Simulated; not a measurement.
# ZnO (P6_3mc): P_Zn, q = −1

One charge state (−1) of a substitutional impurity in ZnO (P6_3mc), run in a cell of 72 host atoms with 1 Zn taken out and 1 P put in.

Method: plane-wave PAW DFT, r2SCAN; relaxation and single points of a defect supercell at fixed charge in a uniform background.

**1. Starting point**

The cell holds 72 atoms: 35 Zn, 36 O and 1 P. Cell: a = 9.705 Å, b = 9.705 Å, c = 10.424 Å, α = 90.0°, β = 90.0°, γ = 120.0°. It derives from ZnO (space group P6_3mc). Nearest the centre at fractional (0.444, 0.556, 0.500): P38 at 0.00 Å, O11 at 1.97 Å, O43 at 1.97 Å, O35 at 1.97 Å, O40 at 1.98 Å, Zn9 at 3.21 Å, Zn41 at 3.21 Å, Zn13 at 3.21 Å. The cell carries charge −1.

The host's dielectric constants go in as inputs: (5.30, 5.30, 5.34) for the electrons alone, (10.07, 10.07, 10.93) with the ions, from a response run on this crystal (DFPT, PBEsol) at that run's own cell.

The cell's shortest repeat is 9.7 Å.

**2. Geometry, r2SCAN**

Random displacements of about 0.05 Å break the site symmetry at the start, so that the relaxation can reach a distorted minimum if there is one. Forces are taken at one point at (¼, ¼, ¼). The cell holds 1 electron more than the neutral one, with a uniform background that keeps it neutral on the whole.

File qm1.relax/input.yaml:

```yaml
crystal:
  lattice:
    - [9.70468648, 0.0, 0.0]
    - [-4.85234324, 8.40450503, 0.0]
    - [0.0, 0.0, 10.424417]
  atoms:
    - { symbol: Zn, position: [0.22222222, 0.11111111, 0.25020876] }
    - { symbol: Zn, position: [0.11111111, 0.22222222, 0.00020876] }
    - { symbol: O, position: [0.22222222, 0.11111111, 0.43994624] }
    - { symbol: O, position: [0.11111111, 0.22222222, 0.18994624] }
    - { symbol: Zn, position: [0.22222222, 0.11111111, 0.75020876] }
    - { symbol: Zn, position: [0.11111111, 0.22222222, 0.50020876] }
    - { symbol: O, position: [0.22222222, 0.11111111, 0.93994624] }
    - { symbol: O, position: [0.11111111, 0.22222222, 0.68994624] }
    - { symbol: Zn, position: [0.22222222, 0.44444444, 0.25020876] }
    - { symbol: Zn, position: [0.11111111, 0.55555556, 0.00020876] }
    - { symbol: O, position: [0.22222222, 0.44444444, 0.43994624] }
    - { symbol: O, position: [0.11111111, 0.55555556, 0.18994624] }
    - { symbol: Zn, position: [0.22222222, 0.44444444, 0.75020876] }
    - { symbol: Zn, position: [0.11111111, 0.55555556, 0.50020876] }
    - { symbol: O, position: [0.22222222, 0.44444444, 0.93994624] }
    - { symbol: O, position: [0.11111111, 0.55555556, 0.68994624] }
    - { symbol: Zn, position: [0.22222222, 0.77777778, 0.25020876] }
    - { symbol: Zn, position: [0.11111111, 0.88888889, 0.00020876] }
    - { symbol: O, position: [0.22222222, 0.77777778, 0.43994624] }
    - { symbol: O, position: [0.11111111, 0.88888889, 0.18994624] }
    - { symbol: Zn, position: [0.22222222, 0.77777778, 0.75020876] }
    - { symbol: Zn, position: [0.11111111, 0.88888889, 0.50020876] }
    - { symbol: O, position: [0.22222222, 0.77777778, 0.93994624] }
    - { symbol: O, position: [0.11111111, 0.88888889, 0.68994624] }
    - { symbol: Zn, position: [0.55555556, 0.11111111, 0.25020876] }
    - { symbol: Zn, position: [0.44444444, 0.22222222, 0.00020876] }
    - { symbol: O, position: [0.55555556, 0.11111111, 0.43994624] }
    - { symbol: O, position: [0.44444444, 0.22222222, 0.18994624] }
    - { symbol: Zn, position: [0.55555556, 0.11111111, 0.75020876] }
    - { symbol: Zn, position: [0.44444444, 0.22222222, 0.50020876] }
    - { symbol: O, position: [0.55555556, 0.11111111, 0.93994624] }
    - { symbol: O, position: [0.44444444, 0.22222222, 0.68994624] }
    - { symbol: Zn, position: [0.55555556, 0.44444444, 0.25020876] }
    - { symbol: Zn, position: [0.44444444, 0.55555556, 0.00020876] }
    - { symbol: O, position: [0.55555556, 0.44444444, 0.43994624] }
    - { symbol: O, position: [0.44444444, 0.55555556, 0.18994624] }
    - { symbol: Zn, position: [0.55555556, 0.44444444, 0.75020876] }
    - { symbol: P, position: [0.44444444, 0.55555556, 0.50020876] }
    - { symbol: O, position: [0.55555556, 0.44444444, 0.93994624] }
    - { symbol: O, position: [0.44444444, 0.55555556, 0.68994624] }
    - { symbol: Zn, position: [0.55555556, 0.77777778, 0.25020876] }
    - { symbol: Zn, position: [0.44444444, 0.88888889, 0.00020876] }
    - { symbol: O, position: [0.55555556, 0.77777778, 0.43994624] }
    - { symbol: O, position: [0.44444444, 0.88888889, 0.18994624] }
    - { symbol: Zn, position: [0.55555556, 0.77777778, 0.75020876] }
    - { symbol: Zn, position: [0.44444444, 0.88888889, 0.50020876] }
    - { symbol: O, position: [0.55555556, 0.77777778, 0.93994624] }
    - { symbol: O, position: [0.44444444, 0.88888889, 0.68994624] }
    - { symbol: Zn, position: [0.88888889, 0.11111111, 0.25020876] }
    - { symbol: Zn, position: [0.77777778, 0.22222222, 0.00020876] }
    - { symbol: O, position: [0.88888889, 0.11111111, 0.43994624] }
    - { symbol: O, position: [0.77777778, 0.22222222, 0.18994624] }
    - { symbol: Zn, position: [0.88888889, 0.11111111, 0.75020876] }
    - { symbol: Zn, position: [0.77777778, 0.22222222, 0.50020876] }
    - { symbol: O, position: [0.88888889, 0.11111111, 0.93994624] }
    - { symbol: O, position: [0.77777778, 0.22222222, 0.68994624] }
    - { symbol: Zn, position: [0.88888889, 0.44444444, 0.25020876] }
    - { symbol: Zn, position: [0.77777778, 0.55555556, 0.00020876] }
    - { symbol: O, position: [0.88888889, 0.44444444, 0.43994624] }
    - { symbol: O, position: [0.77777778, 0.55555556, 0.18994624] }
    - { symbol: Zn, position: [0.88888889, 0.44444444, 0.75020876] }
    - { symbol: Zn, position: [0.77777778, 0.55555556, 0.50020876] }
    - { symbol: O, position: [0.88888889, 0.44444444, 0.93994624] }
    - { symbol: O, position: [0.77777778, 0.55555556, 0.68994624] }
    - { symbol: Zn, position: [0.88888889, 0.77777778, 0.25020876] }
    - { symbol: Zn, position: [0.77777778, 0.88888889, 0.00020876] }
    - { symbol: O, position: [0.88888889, 0.77777778, 0.43994624] }
    - { symbol: O, position: [0.77777778, 0.88888889, 0.18994624] }
    - { symbol: Zn, position: [0.88888889, 0.77777778, 0.75020876] }
    - { symbol: Zn, position: [0.77777778, 0.88888889, 0.50020876] }
    - { symbol: O, position: [0.88888889, 0.77777778, 0.93994624] }
    - { symbol: O, position: [0.77777778, 0.88888889, 0.68994624] }
  host:
    repeats: [3, 3, 2]
    atoms:
      - { symbol: Zn, position: [0.66666667, 0.33333333, 0.50041752] }
      - { symbol: Zn, position: [0.33333333, 0.66666667, 0.00041752] }
      - { symbol: O, position: [0.66666667, 0.33333333, 0.87989248] }
      - { symbol: O, position: [0.33333333, 0.66666667, 0.37989248] }
total_charge: -1
basis:
  ecutwfc: 500
  xc_grid: 2
hamiltonian:
  xc: r2scan
  pseudopotentials: { kind: paw, paw: { folder: soft_1 } }
kpoints:
  mp_grid: { grid: [1, 1, 1], shift: [0.25, 0.25, 0.25] }
scf:
  occupations: { method: fixed }
  max_iter: 60
output:
  forces: true
  charged_corrections:
    epsilon: [5.3, 5.3, 5.34]
    static_epsilon: [10.07, 10.07, 10.93]
    defect_position: [0.444444, 0.555556, 0.500209]
relax:
  f_tol: 0.02
  max_steps: 80
  random_displacement: { amplitude: 0.05, seed: 4727 }
checkpoint:
  write: "../qm1.relax.run"
  compress: false
  write_wavefunctions: true
  write_every: 100000
```

Command:

```
dft run input.yaml --threads 4 --pin off --max-ram 15073MiB --backend cpu --events-out ev --progress --plain --runs-dir out
```

Numbers of over 12 decimals in the logs are rounded to 6 here.

Output:

```text
[... repeated set-up lines and file paths are left out, and long positions are rounded to six places ...]
Engine: dft, aarch64-unknown-linux-gnu
Pseudopotentials: kind: paw
Pseudopotential: Zn, paw, valence charge 12, recommended cutoff 500 eV (meta_gga), soft_1/Zn.paw
Pseudopotential: O, paw, valence charge 6, recommended cutoff 500 eV (meta_gga), soft_1/O.paw
Pseudopotential: P, paw, valence charge 5, recommended cutoff 500 eV (meta_gga), soft_1/P.paw
Functional definition: r2SCAN
  parameter k0 = 0.174
  parameter k1 = 0.065
  parameter a1 = 4.9479
  exchange = r2scan_x(k0 = k0, k1 = k1, a1 = a1)
  correlation = r2scan_c
Crystal: 72 atoms, lattice volume = 850.248 Å³
Basis set: ecut = 500 eV, 21561 PW (Γ), exchange–correlation on 144×144×160 points (8 copies of the dense FFT grid, shifted against one another)
Bands: 393, of which v1, the nominal top of the filled ones, is band 321 counted from 1 (320 counted from 0)
Symmetry: 1 space group operations
k-points: 1
Non-local potential: Zn, projectors of the file, l = 0: 2, l = 1: 2, l = 2: 3, l = 3: 1
Non-local potential: O, projectors of the file, l = 0: 2, l = 1: 2, l = 2: 1
Non-local potential: P, projectors of the file, l = 0: 2, l = 1: 2, l = 2: 1
PAW form: soft (Blöchl's): semilocal exchange-correlation on the pseudo side does not see the compensation charge
PAW frozen core: Zn, regenerated for the run's functional (the file was generated under x = pbe(κ = 0.804, μ = 0.219515), c = pbe(β = 0.066725))
PAW frozen core: O, regenerated for the run's functional (the file was generated under x = pbe(κ = 0.804, μ = 0.219515), c = pbe(β = 0.066725))
PAW frozen core: P, regenerated for the run's functional (the file was generated under x = pbe(κ = 0.804, μ = 0.219515), c = pbe(β = 0.066725))
PAW one-centre angular grid: Zn, 590 points (default); XC on 160 Gauss nodes
PAW one-centre angular grid: O, 302 points (default); XC on 160 Gauss nodes
PAW one-centre angular grid: P, 302 points (default); XC on 160 Gauss nodes
Initial density: superposition of atomic densities (chi_scale 0.1, normalization cell, long waves kept (reshape's long-wave potential 0.29 eV rms))
Initial wavefunctions: pseudopotential atomic-orbital guess
Functional: x = r2scan, c = r2scan; τ floored in thin density (d = 2e-4 eV/Å³)
SCF iter   1: F=—  HF=-137653.378193 eV  |F-HF|=—  |Δ(HF+E_count)|=         —  Δρ=1.18e-1  dr2=7.33e1  dr2_τ=1.66e0  ethr=3.10e-3  ⟨swp⟩=5.0  Hψ=1755  notcnv=0  defer=67
preconditioner: auto → Resta (q_TF=auto, 2.603 Å⁻¹)  ε∞=5.8  [insulator: Δε(μ)=0.397 eV  Ē_g=14.787 eV  n_scr=242 (ndim 8)  ℏωp=32.3 eV  f_vac=0.000  ε∞_Penn≈5.8]
SCF iter   2: F=—  HF=-137636.806881 eV  |F-HF|=—  |Δ(HF+E_count)|=    1.66e1  Δρ=2.92e-2  dr2=7.90e0  dr2_τ=3.42e-1  ethr=3.10e-3  ⟨swp⟩=3.0  Hψ=722  notcnv=0  defer=70
SCF iter   3: F=—  HF=-137635.701386 eV  |F-HF|=—  |Δ(HF+E_count)|=    1.11e0  Δρ=2.05e-2  dr2=3.17e0  dr2_τ=8.09e-2  ethr=1.23e-3  ⟨swp⟩=2.0  Hψ=717  notcnv=0  defer=70
SCF iter   4: F=—  HF=-137635.570162 eV  |F-HF|=—  |Δ(HF+E_count)|=   1.31e-1  Δρ=8.00e-3  dr2=2.88e-1  dr2_τ=1.09e-2  ethr=4.94e-4  ⟨swp⟩=3.0  Hψ=614  notcnv=0  defer=70
SCF iter   5: F=—  HF=-137635.771137 eV  |F-HF|=—  |Δ(HF+E_count)|=   2.01e-1  Δρ=3.50e-3  dr2=1.05e-1  dr2_τ=4.19e-3  ethr=4.49e-5  ⟨swp⟩=3.0  Hψ=719  notcnv=0  defer=70
SCF iter   6: F=—  HF=-137635.745915 eV  |F-HF|=—  |Δ(HF+E_count)|=   2.52e-2  Δρ=1.27e-3  dr2=1.21e-2  dr2_τ=3.07e-4  ethr=1.63e-5  ⟨swp⟩=3.0  Hψ=654  notcnv=0  defer=70
SCF iter   7: F=—  HF=-137635.747259 eV  |F-HF|=—  |Δ(HF+E_count)|=   1.34e-3  Δρ=3.94e-4  dr2=1.02e-3  dr2_τ=4.76e-5  ethr=1.89e-6  ⟨swp⟩=3.0  Hψ=618  notcnv=0  defer=70
SCF iter   8: F=—  HF=-137635.748380 eV  |F-HF|=—  |Δ(HF+E_count)|=   1.12e-3  Δρ=2.78e-4  dr2=4.41e-4  dr2_τ=1.92e-5  ethr=1.58e-7  ⟨swp⟩=2.0  Hψ=647  notcnv=0  defer=70
SCF iter   9: F=—  HF=-137635.748312 eV  |F-HF|=—  |Δ(HF+E_count)|=   6.79e-5  Δρ=8.41e-5  dr2=7.67e-5  dr2_τ=3.05e-6  ethr=6.87e-8  ⟨swp⟩=2.0  Hψ=613  notcnv=0  defer=70
SCF iter  10: F=-137635.748305 eV  HF=-137635.748306 eV  |F-HF|=1.24e-6  |Δ(HF+E_count)|=   5.83e-6  Δρ=2.71e-5  dr2=5.96e-6  dr2_τ=3.64e-7  ethr=1.56e-9  ⟨swp⟩=3.0  Hψ=1652  notcnv=0
SCF 1 converged in 10 iterations: F = -137635.748305 eV  dr2 = 5.96e-6
  greatest PAW one-centre occupation: 0.987 electrons in one spin orbital (limit 2), on the Zn atom at site 32 (counted from 0), in its partial waves of l = 2
relax step   1: F+E_penalty+E_count = -137635.74830515 eV  Δ(F+E_penalty+E_count) = +0.000e0 eV  max|allowed force component| = 1.399e0 eV/Å  Δτ_max = 0.0000 Å  (10 SCF iters, dr2 threshold 1.00e-5 eV, accepted)
[... the SCF cycles and remarks between the steps are left out from here to the last step ...]
relax step   2: F+E_penalty+E_count = -137636.50249959 eV  Δ(F+E_penalty+E_count) = -7.542e-1 eV  max|allowed force component| = 9.034e-1 eV/Å  Δτ_max = 0.0410 Å  (6 SCF iters, dr2 threshold 1.00e-4 eV, accepted)
relax step   3: F+E_penalty+E_count = -137637.28140068 eV  Δ(F+E_penalty+E_count) = -7.789e-1 eV  max|allowed force component| = 7.198e-1 eV/Å  Δτ_max = 0.2000 Å  (7 SCF iters, dr2 threshold 5.10e-5 eV, accepted)
relax step   4: F+E_penalty+E_count = -137637.47218702 eV  Δ(F+E_penalty+E_count) = -1.908e-1 eV  max|allowed force component| = 1.043e0 eV/Å  Δτ_max = 0.1017 Å  (6 SCF iters, dr2 threshold 1.00e-4 eV, accepted)
relax step   5: F+E_penalty+E_count = -137637.88239079 eV  Δ(F+E_penalty+E_count) = -4.102e-1 eV  max|allowed force component| = 1.755e0 eV/Å  Δτ_max = 0.1953 Å  (7 SCF iters, dr2 threshold 1.00e-4 eV, accepted)
relax step   6: F+E_penalty+E_count = -137637.11998416 eV  Δ(F+E_penalty+E_count) = +7.624e-1 eV  max|allowed force component| = 4.806e0 eV/Å  Δτ_max = 0.1961 Å  (7 SCF iters, dr2 threshold 1.00e-4 eV, rejected (line search))
relax step   7: F+E_penalty+E_count = -137638.18853769 eV  Δ(F+E_penalty+E_count) = -3.061e-1 eV  max|allowed force component| = 1.852e0 eV/Å  Δτ_max = 0.0981 Å  (10 SCF iters, accepted)
relax step   8: F+E_penalty+E_count = -137638.52272656 eV  Δ(F+E_penalty+E_count) = -3.342e-1 eV  max|allowed force component| = 8.105e-1 eV/Å  Δτ_max = 0.0988 Å  (6 SCF iters, dr2 threshold 1.00e-4 eV, accepted)
relax step   9: F+E_penalty+E_count = -137638.74494078 eV  Δ(F+E_penalty+E_count) = -2.222e-1 eV  max|allowed force component| = 6.952e-1 eV/Å  Δτ_max = 0.1500 Å  (6 SCF iters, dr2 threshold 1.00e-4 eV, accepted)
relax step  10: F+E_penalty+E_count = -137638.96159507 eV  Δ(F+E_penalty+E_count) = -2.167e-1 eV  max|allowed force component| = 4.817e-1 eV/Å  Δτ_max = 0.1949 Å  (7 SCF iters, dr2 threshold 9.26e-5 eV, accepted)
relax step  11: F+E_penalty+E_count = -137638.90405257 eV  Δ(F+E_penalty+E_count) = +5.754e-2 eV  max|allowed force component| = 7.577e-1 eV/Å  Δτ_max = 0.1809 Å  (7 SCF iters, dr2 threshold 1.00e-4 eV, rejected (line search))
relax step  12: F+E_penalty+E_count = -137639.06784170 eV  Δ(F+E_penalty+E_count) = -1.062e-1 eV  max|allowed force component| = 2.003e-1 eV/Å  Δτ_max = 0.0904 Å  (10 SCF iters, accepted)
relax step  13: F+E_penalty+E_count = -137639.10174861 eV  Δ(F+E_penalty+E_count) = -3.391e-2 eV  max|allowed force component| = 5.066e-2 eV/Å  Δτ_max = 0.1000 Å  (7 SCF iters, dr2 threshold 6.94e-6 eV, accepted)
relax step  14: F+E_penalty+E_count = -137639.09993319 eV  Δ(F+E_penalty+E_count) = +1.815e-3 eV  max|allowed force component| = 8.143e-2 eV/Å  Δτ_max = 0.0162 Å  (8 SCF iters, rejected (line search))
SCF iter   1: F=—  HF=-137639.096356 eV  |F-HF|=—  |Δ(HF+E_count)|=         —  Δρ=1.19e-3  dr2=6.43e-3  dr2_τ=4.02e-2  ethr=9.34e-6  ⟨swp⟩=6.0  Hψ=890  notcnv=0  defer=70
SCF iter   2: F=—  HF=-137639.102514 eV  |F-HF|=—  |Δ(HF+E_count)|=   6.16e-3  Δρ=6.25e-4  dr2=1.43e-3  dr2_τ=5.40e-5  ethr=1.00e-6  ⟨swp⟩=2.0  Hψ=751  notcnv=0  defer=70
SCF iter   3: F=—  HF=-137639.102536 eV  |F-HF|=—  |Δ(HF+E_count)|=   2.25e-5  Δρ=1.83e-4  dr2=1.88e-4  dr2_τ=2.67e-5  ethr=2.23e-7  ⟨swp⟩=3.0  Hψ=637  notcnv=0  defer=69
SCF iter   4: F=—  HF=-137639.102518 eV  |F-HF|=—  |Δ(HF+E_count)|=   1.80e-5  Δρ=5.48e-5  dr2=1.81e-5  dr2_τ=2.79e-6  ethr=2.92e-8  ⟨swp⟩=2.0  Hψ=644  notcnv=0  defer=68
SCF iter   5: F=—  HF=-137639.103211 eV  |F-HF|=—  |Δ(HF+E_count)|=   6.93e-4  Δρ=1.95e-5  dr2=2.99e-6  dr2_τ=9.27e-8  ethr=2.81e-9  ⟨swp⟩=2.0  Hψ=645  notcnv=0  defer=68
SCF iter   6: F=—  HF=-137639.103212 eV  |F-HF|=—  |Δ(HF+E_count)|=   1.22e-6  Δρ=1.54e-5  dr2=1.15e-6  dr2_τ=2.47e-8  ethr=4.66e-10  ⟨swp⟩=3.0  Hψ=756  notcnv=0  defer=68
SCF iter   7: F=—  HF=-137639.103212 eV  |F-HF|=—  |Δ(HF+E_count)|=   5.56e-7  Δρ=4.35e-6  dr2=1.16e-7  dr2_τ=8.28e-9  ethr=1.79e-10  ⟨swp⟩=2.0  Hψ=611  notcnv=0  defer=68
SCF iter   8: F=-137639.103212 eV  HF=-137639.103212 eV  |F-HF|=1.34e-8  |Δ(HF+E_count)|=   9.02e-9  Δρ=1.68e-6  dr2=1.98e-8  dr2_τ=2.05e-9  ethr=1.56e-11  ⟨swp⟩=4.0  Hψ=1323  notcnv=0
SCF 15 converged in 8 iterations: F = -137639.103212 eV  dr2 = 1.98e-8
relax step  15: F+E_penalty+E_count = -137639.10321187 eV  Δ(F+E_penalty+E_count) = -1.463e-3 eV  max|allowed force component| = 1.412e-2 eV/Å  Δτ_max = 0.0079 Å  (8 SCF iters, accepted)
NSCF: frozen V_eff on 1 k-points
the band table was solved once a step of the walk had ended and its energy, with any forces and stress, was formed, with the checks that follow a solve (1533 applications of the Hamiltonian). They found nothing against the state; [...]
iter 1 solved again at ethr=3.06e-12 eV; its pass at ethr=3.10e-3 eV (dr2=1.97e-8 eV) is discarded
SCF iter   1: F=—  HF=-137639.103212 eV  |F-HF|=—  |Δ(HF+E_count)|=         —  Δρ=1.68e-6  dr2=1.98e-8  dr2_τ=2.04e-9  ethr=3.06e-12  ⟨swp⟩=3.0  Hψ=1411  notcnv=0
SCF iter   2: F=-137639.103212 eV  HF=-137639.103212 eV  |F-HF|=5.82e-11  |Δ(HF+E_count)|=   3.06e-9  Δρ=4.09e-7  dr2=2.18e-9  dr2_τ=4.15e-10  ethr=3.06e-12  ⟨swp⟩=3.0  Hψ=1028  notcnv=0
SCF 16 converged in 2 iterations: F = -137639.103212 eV  dr2 = 2.18e-9
NSCF: frozen V_eff on 1 k-points
the band table was solved once a step of the walk had ended and its energy, with any forces and stress, was formed, with the checks that follow a solve (1116 applications of the Hamiltonian). They found nothing against the state; [...]
SCF converged after 2 iterations
Free energy (F): -137639.103212 eV
Harris-Foulkes:  -137639.103212 eV  (|F-HF|=5.82e-11)
Internal energy: -137639.103212 eV  (E = F + TS)
E sigma→0 (E₀):  -137639.103212 eV
Fermi energy:    9.471233 eV
--- Per-component energies (eV) ---
  E_band       = 822.044629
  E_kinetic    = 11292.135982
  E_local      = -79102.341869  (includes V_loc(G=0)·N_el)
  E_nonlocal   = 31012.019100
  E_hartree    = 29923.943463
  E_xc         = -5057.367990
  E_vxc        = -5521.258855  (∫ρ·V_xc dr)
  E_paw        = -73652.343533  (= ΣΔE_a)
  E_vpaw       = -17031.505589  (= ΣTr[D̂ρ^β])
  E_aug_tail   = 0.011676  (compensation charges beyond the density's cutoff)
  E_vtau       = 325.097470  (kinetic-family band-sum trace: ∫τ·v_τ [+ j·A + Jᵃ·Aᵃ] dr)
  E_ewald      = -52047.527728
  E_core_change = -7.632313  (= ΣΔE_core)
  E_smearing   = -0.000000  (= −TS)
  E_closure    = 0.000000  (closes the sum)
  E_deformation_potential = -14.138640  (in the stress; not in F)
  Σ components = -137639.103212   (vs F -137639.103212, Δ=0.00e0)
--- Forces (eV/Å), atoms counted from 1 ---
  atom   1  Zn    -0.00763032     0.00091857     0.00095871
  atom   2  Zn    -0.00154676    -0.00385590    -0.00276879
  [... 6 atoms left out ...]
  atom   9  Zn     0.00141491    -0.00450525     0.00179620
  [... 1 atom left out ...]
  atom  11  O      0.00114030     0.00584003     0.00419332
  [... 1 atom left out ...]
  atom  13  Zn     0.00386784    -0.00155697    -0.00317826
  [... 19 atoms left out ...]
  atom  33  Zn    -0.00915651     0.00318215     0.00560349
  [... 1 atom left out ...]
  atom  35  O      0.00226078    -0.00264806    -0.00081039
  [... 2 atoms left out ...]
  atom  38  P     -0.00838885     0.00139585    -0.00274258
  [... 1 atom left out ...]
  atom  40  O      0.01412078    -0.00535308    -0.00348588
  atom  41  Zn     0.00691105     0.00314184    -0.00158403
  [... 1 atom left out ...]
  atom  43  O     -0.00581863    -0.00209360    -0.00155320
  [... 1 atom left out ...]
  atom  45  Zn     0.00585238    -0.00334132    -0.00317997
  [... 27 atoms left out ...]
  max |Σ_I F_I| component: 8.73e-3 eV/Å
--- Charged-cell corrections in eV (Makov–Payne, q = -1.000 e, ε = [10.070, 10.070, 10.930]) ---
  F (periodic)     = -137639.103212  (uncorrected; the corrections below are reported, never added to it)
  E_corr1          = +0.209311  (monopole, q²α_M/2ε̄L, of the cell on which ε is isotropic)
  F Makov-Payne    = -137638.893901  (F + E_corr1; no measured alignment; for a localised charge, not one spread in a band: unchecked)
  no potential alignment in this run, which stands beside a crystal: run the host's input off dft write-host-input, and read the two finished runs by dft place-levels (neither reads a slab, a wire or a sheet, whose cell leaves a vacuum)
--- Band table (eV) ---
  k-point 0: bands = ["-14.5885", "-13.0707", "-13.0376", "-12.0838", [... 385 left out ...] "17.5641", "17.6264", "17.7511", "17.7909"]
--- Relaxed structure (15 steps of the walk, 12 accepted, 0 SCFs on fresh bases) ---
  F+E_penalty+E_count = -137639.10321187 eV   max|allowed force component| = 1.412e-2 eV/Å
  atoms:
    - { symbol: Zn, position: [0.221068, 0.109459, 0.250670] }
    - { symbol: Zn, position: [0.106710, 0.216229, 0.002300] }
    [... 6 atoms left out ...]
    - { symbol: Zn, position: [0.225434, 0.446363, 0.230706] }
    [... 1 atom left out ...]
    - { symbol: O, position: [0.267442, 0.467193, 0.430372] }
    [... 1 atom left out ...]
    - { symbol: Zn, position: [0.214767, 0.441691, 0.760014] }
    [... 19 atoms left out ...]
    - { symbol: Zn, position: [0.552893, 0.447080, 0.227076] }
    [... 1 atom left out ...]
    - { symbol: O, position: [0.535231, 0.465792, 0.426503] }
    [... 2 atoms left out ...]
    - { symbol: P, position: [0.447730, 0.556447, 0.494190] }
    [... 1 atom left out ...]
    - { symbol: O, position: [0.441307, 0.556121, 0.774451] }
    - { symbol: Zn, position: [0.553288, 0.774225, 0.227984] }
    [... 1 atom left out ...]
    - { symbol: O, position: [0.534256, 0.734482, 0.427092] }
    [... 1 atom left out ...]
    - { symbol: Zn, position: [0.557143, 0.782832, 0.759541] }
    [... 27 atoms left out ...]
```

The job ended after 8.9 min (4 threads of Arm Neoverse V1, shared host; peak memory 2.8 GiB; 35 min of CPU time).

(Continued in part 2 of 2.)

[Logs are printed without paths, hosts, clocks, repeated set-up lines and the standing remarks that a program may print on its own settings, such as how far it seeks lower states.]

[Hosts, paths, dates, database ids (printed as entryN), source tags and the programs' standing remarks are cut or masked in the printed files.]

[A defect's name tells the site on which it was built; relaxed atoms can leave that site.]

[For some hosts the program warned that the k-mesh of the response run may be too coarse for force constants and the static dielectric constant; such warnings are not shown here.]
